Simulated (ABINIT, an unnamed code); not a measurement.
Ca2Ge (Fm-3m), treated twice.

It takes space group Fm-3m (No. 225, cubic). Conventional cell: a = 7.187 Å, b = 7.187 Å, c = 7.187 Å, α = 90.00°, β = 90.00°, γ = 90.00°. Nearest to Ca lie 4 Ge at 3.11 Å. Nearest to Ge lie 8 Ca at 3.11 Å. Farther neighbours are not listed.

```
Ca Ge
1.0
     0.00000    3.59371    3.59371
     3.59371    0.00000    3.59371
     3.59371    3.59371    0.00000
Ca Ge
2 1
Direct
  0.75000 0.75000 0.75000
  0.25000 0.25000 0.25000
  0.00000 0.00000 0.00000
```

The cell and positions are those that the Materials Project relaxed with its own functionals (PBE, PBE+U or r2SCAN), kept fixed.

The first (ABINIT, G0W0 on LDA, norm-conserving files, 2×2×2 mesh, 78 bands, screening to 114.3 eV, Godby-Needs plasmon pole) moved the gap on the mesh from 0.55 eV to 1.20 eV.

Q: What gap does the second give (ABINIT, G0W0 on LDA, norm-conserving files, 2×2×2 mesh, 78 bands, screening to 114.3 eV, Hybertsen-Louie plasmon pole)?

1.12 eV, that is −0.08 eV from the first. These two treatments agree here; that need not hold for other pole counts or grids.

In the G0W0 run levels were corrected at 2 k points alone, so a gap called «on the mesh» is the least over those, and an edge elsewhere would be missed.

The 2×2×2 mesh is coarse for this cell, which bears on the long-range parts of exchange and screening.

Wall times in the study that this comes from, which may hold more runs than are used here (ABINIT, LDA, Ca2Ge, 3 atoms, cutoff 35 Ha), all on 1 thread of Arm Neoverse V1, shared host:

| run | k-mesh | bands | screening cutoff | frequencies | runs | wall time |
| --- | --- | --- | --- | --- | --- | --- |
| SCF | 6×6×6 | – | – | – | 1 | 2.1 min |
| states at fixed density | 2×2×2 | 183 | – | – | 1 | 2.3 min |
| screening | 2×2×2 | 78 | 4.2 Ha | plasmon pole | 1 | 19 s |
| G0W0 self-energy | 2×2×2 | 78 | 4.2 Ha | plasmon pole | 2 | 13 s each |

Each time is that of one step. Some steps read the files of earlier runs, which need not all be listed here.

[Paths, hosts, dates, memory and timing lines, banners, echoed tables and standing remarks are left out of the program output.]

[Logs are printed without paths, hosts, clocks, repeated set-up lines and the standing remarks that a program may print on its own settings, such as how far it seeks lower states.]

[Runs of the session that timed out or met a known fault of the program may be left out.]

[Hosts, paths, dates, database ids (printed as entryN), source tags and the programs' standing remarks are cut or masked in the printed files.]

[G0W0 gaps are taken among the corrected bands and points alone; a level outside them can change the order at an edge.]

[Where the unnamed code stands beside ABINIT at settings called matched, ABINIT's density can come from a denser mesh and the files from another edition; pairs whose starting gaps differed by over 0.03 eV were left out, so agreement reads better than it is.]
